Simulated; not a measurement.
```cif
data_asse
_symmetry_space_group_name_H-M 'P 1'
_symmetry_Int_Tables_number 1
_cell_length_a 4.1551
_cell_length_b 4.1551
_cell_length_c 17.6100
_cell_angle_alpha 90.000
_cell_angle_beta 90.000
_cell_angle_gamma 89.479
_cell_volume 304.02
loop_
_atom_site_label
_atom_site_type_symbol
_atom_site_fract_x
_atom_site_fract_y
_atom_site_fract_z
_atom_site_occupancy
Se1 Se 0.03107 0.03107 0.42576 1
Se2 Se 0.41349 0.41349 0.57424 1
As3 As 0.94626 0.94626 0.55741 1
As4 As 0.49830 0.49830 0.44259 1
_calc_subject 'AsSe (model structure) sheet: optical absorption'
_calc_method 'DFT, PBE, plane-wave PAW, default files, scalar-relativistic, independent-particle optical response without local fields (and 2 further levels or steps)'
_calc_program 'unnamed code'
_calc_settings_of_one_run 'response mesh 16×16×1, line width 0.05 eV, carrier damping 0.1 eV, cutoff 420 eV, Fermi-Dirac occupations, smearing width 0.1 eV, geometry relaxed'
_calc_cost '3 runs, 4.3 min in all on 4 threads of Arm Neoverse V2, shared host (the runs of this entry)'
_calc_notes 'Values taken over the cell’s volume include its vacuum. The program’s warnings: optics band completion and optics on partly filled bands. The Fermi-Dirac width of 0.1 eV acts as an electron temperature of 1200 K in the carriers’ term. The carriers’ damping of 0.1 eV is typed, not computed; it shapes the response at the lowest energies.'
_calc_gap_on_the_path '0 eV'
_calc_strongest_absorbance_peak '2.11 eV'
_calc_peak_absorbance '17.2 %'
```

[Logs are printed without paths, hosts, clocks, repeated set-up lines and the standing remarks that a program may print on its own settings, such as how far it seeks lower states.]

[Hosts, paths, dates, database ids (printed as entryN), source tags and the programs' standing remarks are cut or masked in the printed files.]
